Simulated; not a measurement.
# ZnS (F-43m): Ge_Zn, q = +2, part 2 of 2

Wanted: the geometry of Ge_Zn at charge +2 in ZnS (F-43m), and the states that it brings. We take a cell of 54 host atoms with 1 Zn taken out and 1 Ge put in.

Plane-wave PAW DFT, r2SCAN; relaxation and single points of a defect supercell at fixed charge in a uniform background.

So far: The starting structure; Relaxation, r2SCAN.

## 3. Single point on the relaxed structure

Level of this step: plane-wave PAW DFT, r2SCAN; single point of a charged defect supercell on the structure relaxed with r2SCAN; PAW set soft_1.

The relaxed structure is kept and the sampling changed to a 2×2×2 shifted mesh. This run also reports how far each state near the gap is spread.

The sampling is now a 2×2×2 shifted mesh.

File qp2.point/input.yaml:

```yaml
crystal:
  checkpoint: "../qp2.relax.run"
  host: checkpoint
total_charge: 2
basis:
  ecutwfc: 500
  xc_grid: 2
hamiltonian:
  xc: r2scan
  pseudopotentials: { kind: paw, paw: { folder: soft_1 } }
kpoints:
  mp_grid: { grid: [2, 2, 2], shift: [0.5, 0.5, 0.5] }
scf:
  occupations: { method: fermi_dirac, width: 0.01 }
  max_iter: 100
output:
  forces: true
  eigenvalues: true
  charged_corrections:
    epsilon: 6.09
    static_epsilon: 9.21
    defect_position: [0.666667, 0.333333, 0.666667]
  eigenstates: { localisation: true }
  populations: true
  band_densities: [{ bands: [v1, v1] }, { bands: [c1, c1] }]
  write_density: true
  write_potential: true
  volumetric_format: npy
  elf: true
checkpoint:
  read: "../qp2.relax.run"
  write: "../qp2.point.run"
  compress: false
  write_wavefunctions: false
  write_every: 100000
```

On the command line:

```console
$ dft run input.yaml --threads 4 --pin off --max-ram 15073MiB --backend cpu --events-out ev --progress --plain --runs-dir out
```

Numbers of over 12 decimals in the logs are rounded to 6 here.

What it wrote:

```text
[...]
crystal.checkpoint: the structure is that of <dir>, a `relax` run, at its step 6: its result, under r2scan at a charge of 2 e; 54 atoms read, 0 with a starting moment; crystal.structure_sha256 for this input is
[...]
Crystal: 54 atoms, lattice volume = 1057.178 Å³
Basis set: ecut = 500 eV, 26813 PW (Γ), exchange–correlation on 180×180×180 points (8 copies of the dense FFT grid, shifted against one another)
Bands: 297, of which v1, the nominal top of the filled ones, is band 243 counted from 1 (242 counted from 0)
Symmetry: 1 space group operations
[...]
k-points: 4 of 8 (time reversal used)
[...]
Stability of the state it starts from, as read at its close in the unpolarized treatment: not read negative (Ritz values of 1 − χ₀K, real part plus size of imaginary part, from 0.99 to 1.1, by its mixing steps under no symmetry)
[...]
SCF iter   8: F=-115291.976793 eV  HF=-115291.976793 eV  |F-HF|=8.44e-10  |Δ(HF+E_count)|=   7.38e-7  Δρ=2.70e-6  dr2=6.61e-8  dr2_τ=6.73e-9  ethr=2.06e-11  ⟨swp⟩=20.2  Hψ=13152  notcnv=0
SCF 1 converged in 8 iterations: F = -115291.976793 eV  dr2 = 6.61e-8
[...]
SCF converged after 8 iterations
Free energy (F): -115291.976793 eV
[...]
Internal energy: -115291.976793 eV  (E = F + TS)
E sigma→0 (E₀):  -115291.976793 eV
Fermi energy:    6.598342 eV
[...]
--- Forces (eV/Å), atoms counted from 1 ---
  atom   1  Zn     0.02937176     0.02053316     0.03015248
  atom   2  S     -0.03399501    -0.01793240    -0.03588821
  [... 2 atoms left out ...]
  atom   5  Zn     0.04209127     0.00855402     0.03762847
  [... 5 atoms left out ...]
  atom  11  Zn     0.02292045     0.01968967     0.02007826
  [... 10 atoms left out ...]
  atom  22  S     -0.07757501    -0.08075772    -0.08102038
  [... 1 atom left out ...]
  atom  24  S      0.04277942     0.04307520    -0.13507127
  atom  25  Zn     0.00965847     0.03677078     0.03982099
  [... 2 atoms left out ...]
  atom  28  S      0.04619205    -0.13869444     0.04232458
  [... 11 atoms left out ...]
  atom  40  S     -0.13569654     0.04426876     0.04400264
  [... 2 atoms left out ...]
  atom  43  Zn     0.02046247     0.01894910     0.02413989
  [... 3 atoms left out ...]
  atom  47  Ge     0.01896733     0.02366295     0.02018332
  [... 5 atoms left out ...]
  atom  53  Zn     0.02090111     0.02279377     0.02049517
  [... 1 atom left out ...]
  max |Σ_I F_I| component: 3.99e-4 eV/Å
--- Charged-cell corrections in eV (Makov–Payne, q = +2.000 e, ε = 6.090 of the electrons, 9.210 with the ions) ---
[...]
E_corr1          = +1.340772  (monopole, q²α_M/2εL)
  F Makov-Payne    = n/a  (the rows are of the electrons' constant alone; dft place-levels tells what screens the charge)
[...]
--- Band table (eV) ---
[...]
[... further k-points left out ...]
--- Löwdin populations: 54 sites ---
  site symbol       q [e]
     0     Zn     10.6648
     1      S      7.1088
  [... 2 atoms left out ...]
     4     Zn     10.6733
  [... 5 atoms left out ...]
    10     Zn     10.6724
  [... 10 atoms left out ...]
    21      S      6.6737
  [... 1 atom left out ...]
    23      S      6.6762
    24     Zn     10.6733
  [... 2 atoms left out ...]
    27      S      6.6760
  [... 11 atoms left out ...]
    39      S      6.6762
  [... 2 atoms left out ...]
    42     Zn     10.6724
  [... 3 atoms left out ...]
    46     Ge     13.4097
  [... 5 atoms left out ...]
    52     Zn     10.6724
  [... 1 atom left out ...]
  spilling = 0.010079 (of n_electrons = 486.000000)
--- Band densities, each state counted as filled ---
  window                                       electrons  max residual (eV)  cut levels
  bands: [v1, v1]                               2.000000             3.5e-9           1
  bands: [c1, c1]                               2.000000             1.9e-4           0
```

Run time: 2.6 min. Hardware: 4 threads of Arm Neoverse V2, shared host; peak memory 7.2 GiB.

Reading the cycles: dr2 is the Hartree energy of the density residual (eV), the measure of convergence; HF is the Harris–Foulkes estimate of the energy, which meets the free energy F at convergence.

Under r2SCAN at a 2×2×2 shifted mesh the largest force component on this structure is 0.14 eV/Å, so it isn't at rest in these settings.

From eigenstates.tsv, first k-point; energies on the run's zero. The participation number counts the atoms that a state is spread over, of 54; bands count from 0.

| spin | band | energy (eV) | occupation | participation | largest share on | share |
| --- | --- | --- | --- | --- | --- | --- |
| both | 237 | 4.976 | 2.00 | 33.4 | S18 | 0.04 |
| both | 238 | 5.104 | 2.00 | 34.0 | S14 | 0.06 |
| both | 239 | 5.148 | 2.00 | 39.1 | S14 | 0.05 |
| both | 240 | 5.149 | 2.00 | 39.1 | S14 | 0.05 |
| both | 241 | 5.580 | 2.00 | 35.1 | S50 | 0.05 |
| both | 242 | 5.580 | 2.00 | 35.1 | S8 | 0.05 |
| both | 243 | 7.610 | 0.00 | 9.0 | Ge47 | 0.21 |
| both | 244 | 8.943 | 0.00 | 51.6 | S22 | 0.03 |
| both | 245 | 9.154 | 0.00 | 16.7 | Ge47 | 0.18 |
| both | 246 | 9.207 | 0.00 | 13.7 | Ge47 | 0.20 |
| both | 247 | 9.208 | 0.00 | 13.8 | Ge47 | 0.20 |

Under r2SCAN at the first k-point of a 2×2×2 shifted mesh, the highest filled state is spread over 35 of 54 atoms, and the lowest empty one, 2.03 eV above it, is spread over 9 of 54 atoms.

Valence electrons by atom (Löwdin), nearest atoms first, with the excess over far atoms of the same element, which can also hold differences between inequivalent host sites (the log counts sites from 0):

| atom | distance from the centre (Å) | electrons | excess |
| --- | --- | --- | --- |
| Ge47 | 0.00 | 13.410 | - |
| S22 | 2.25 | 6.674 | -0.438 |
| S24 | 2.25 | 6.676 | -0.435 |
| S40 | 2.25 | 6.676 | -0.435 |
| S28 | 2.26 | 6.676 | -0.436 |
| Zn43 | 3.87 | 10.672 | 0.006 |
| Zn11 | 3.87 | 10.672 | 0.006 |
| Zn53 | 3.87 | 10.672 | 0.006 |

Smooth density of the highest filled band in the ac plane at fractional y = 0.333, through the centre, with atoms of Zn and Ge within 0.45 Å of it.

Ten steps, logarithmic in the rise over the least value, from '_' (0.00 × 1e-2 Å⁻³) to '@' (3.87 × 1e-2 Å⁻³), each cell a mean:
```
%%##--::==++==--....****--__..::--::..____**##++::==++++--..__==
--==::::++**##**==....--::__::--====--..____::::::==**##**++::__
..____::==**####**==::______..--++++++--..____..::--++######++--
::..__..::==**####**==::______..--====--::________::==++####**==
--..____..::==++**++==::..______..::----::..________..--==++++==
::..________..::::--::::..________..........__________..::::--::
==______________::++++::__________________________________..--**
@@++__..::::..__..**@@##..__........____..::..____..________--##
##**::::--==--::__..**##--__..::----..____....__..::::....____::
::--::::==++**++--....--::....--====--::________..::--==--::____
____....--++####**==::________::--======::..____..::--++++==--..
________::==**####**==::________::--====--::..____..::==++++==::
..________::==++**++==--..________..::--::::..________..------::
____________..--------::..__________......________________....__
..____________::--++++::____....____..::::::____......____..::--
##==....::::....--**@@%%==..----::....--**%%**::::----::....==##
%%**::::======::..::##@@**::==++++==::..--##%%++::==++++--....++
::--..::==****++--....==--::==**####++::____::::::==**##**++::__
..____::==**####**==......::--++####**++--..____::==**##%%##++--
::..__..::==**##**++--..____..--++****++==::..____::==**####**==
--..____..::--==++==--::______..::--======::..______..--==++++==
....________....::::::..__________..::::::....________....::::::
--______..______::==++..____________..--====..____....____::==++
@@++....::::..__..**%%**..____..______--**@@##--..::--::....++@@
```
Columns run along a (11.4 Å), rows up along c (11.4 Å). Atoms in or near the plane, at fractional coordinates: Zn at (0.00, 0.00), Zn at (0.00, 0.32), Zn at (0.00, 0.67), Zn at (0.32, 0.00), Zn at (0.33, 0.33), Zn at (0.32, 0.67), Zn at (0.67, 0.00), Zn at (0.67, 0.32), Ge at (0.67, 0.67).

Smooth density of the lowest empty band in the ac plane at fractional y = 0.333, through the centre, with atoms of Zn and Ge within 0.45 Å of it.

Ten even steps from '0' (-0.36 Å⁻³) to '9' (0.12 Å⁻³), each cell a mean:
```
77777777777777777777777777777777
77777777777777777777777777777777
77777777777777777888777777777777
77777777777777777888777777777777
77777777777777777777777777777777
77777777777777777788887777777777
77777777777777777789999877777777
77777777777777777789607987777777
77777777777777777778956987777777
77777777777777777887799987788777
77777777777777777788778877788777
77777777777777777777777777777777
77777777777777777777777777777777
77777777777777777777777777777777
77777777777777777777777777777777
77777777777777777777777777777777
77777777777777777777777777777777
77777777777777777777777777777777
77777777777777777777777777777777
77777777777777777777777777777777
77777777777777777777777777777777
77777777777777777777777777777777
77777777777777777777777777777777
77777777777777777777777777777777
```
Columns run along a (11.4 Å), rows up along c (11.4 Å). Atoms in or near the plane, at fractional coordinates: Zn at (0.00, 0.00), Zn at (0.00, 0.32), Zn at (0.00, 0.67), Zn at (0.32, 0.00), Zn at (0.33, 0.33), Zn at (0.32, 0.67), Zn at (0.67, 0.00), Zn at (0.67, 0.32), Ge at (0.67, 0.67).

ELF in the ac plane at fractional y = 0.333, through the centre, with atoms of Zn and Ge within 0.45 Å of it. It is the smooth field of the valence electrons, not physical close to the nuclei.

Ten even steps from '0' (0.00) to '9' (0.87), each cell a mean:
```
00126886310001378862100014887420
11127999841111489997311114999862
31126999985211389999842114899997
52113789987410158889873112589998
42000256776410014688863100246776
21000012222210001356653100012221
01111111100111111233223321111100
00124542100011355543132345553100
00126886310001488876321357888520
11127999841111389988643358999962
21126999985211279998864346899996
41014789997410147999863113689998
41000357776410002578763100257876
11000012222210000122222100012222
11111111100111111111011111111110
00124542100001355421000123543100
00126886310001378852000014887410
10126999841111389997310114999852
21125999985211379999731114899986
52113689997411148999863112589998
52000256776410014677653100246776
21000012222210001222221100012222
01111111100111000111001111111100
00124542100011234311000113543100
```
Columns run along a (11.4 Å), rows up along c (11.4 Å). Atoms in or near the plane, at fractional coordinates: Zn at (0.00, 0.00), Zn at (0.00, 0.32), Zn at (0.00, 0.67), Zn at (0.32, 0.00), Zn at (0.33, 0.33), Zn at (0.32, 0.67), Zn at (0.67, 0.00), Zn at (0.67, 0.32), Ge at (0.67, 0.67).

From the caveats of place-levels on the r2SCAN run of this state at a 2×2×2 shifted mesh, each cut to its opening words:

- charge +2: it parts from the run that its charge is read beside by 2 carriers, of which the mean alone is read, by its potential at epsilon 6.09, taken for that of held [...]
- charge +2: its alignment with the host at atomic sites is doubtful: the mean over the far sites moves by -0.1264 eV from their farther parts to their nearer, more than [...]

## 4. Results

```
charge                                                                 : +2
total moment                                                           : none, the run has no spin polarisation
energy gained in the first finished relaxation of this state as set up : 1.48 eV, from the randomly displaced start
largest displacement from the ideal sites                              : 0.10 Å
neighbours of Ge47                                                     : S 2.25, S 2.25, S 2.25, S 2.25, Zn 3.87, Zn 3.87, Zn 3.87, Zn 3.88, Zn 3.88, Zn 3.88, Zn 3.88, Zn 3.88, Zn 3.88, Zn 3.89 Å
correction by place-levels, image charge and alignment (r2SCAN)        : 0.89 eV
move of Ge47 off its site                                              : 0.00 Å
highest filled state at the first k-point                              : spread over 35 of 54 atoms
lowest empty state at the first k-point                                : 2.03 eV above it, spread over 9 of 54 atoms
```

**Reading.** At charge +2 the cell relaxes by 1.48 eV from its start (a figure that depends in part on that start) in its first finished relaxation; after the last one (r2SCAN) atoms stand up to 0.10 Å from the ideal sites; at the first k-point the highest filled state is spread over 35 of 54 atoms and the lowest empty one lies 2.03 eV above it. place-levels (r2SCAN) holds charge +2 at 0 μB, and puts (+2/+1) at 1.07 eV above the valence top, with a gap of 2.70 eV. The energy fell by 1.482 eV from the randomly displaced start; against the sites as typed, Zn35 ends farthest off, by 0.10 Å, once the mean shift is taken out. Against a neutral run at the same places, place-levels reads the difference in charge as narrow (1.13 Å where it is widest against the cell, wide from 1.62 Å); the carrier so read can be that of either run. What this leaves open: r2SCAN makes the gap too small and tends to spread out bound carriers; force components of up to 0.14 eV/Å remain in a run at the final settings.

[Logs are printed without paths, hosts, clocks, repeated set-up lines and the standing remarks that a program may print on its own settings, such as how far it seeks lower states.]

[Hosts, paths, dates, database ids (printed as entryN), source tags and the programs' standing remarks are cut or masked in the printed files.]

[A defect's name tells the site on which it was built; relaxed atoms can leave that site.]

[For some hosts the program warned that the k-mesh of the response run may be too coarse for force constants and the static dielectric constant; such warnings are not shown here.]
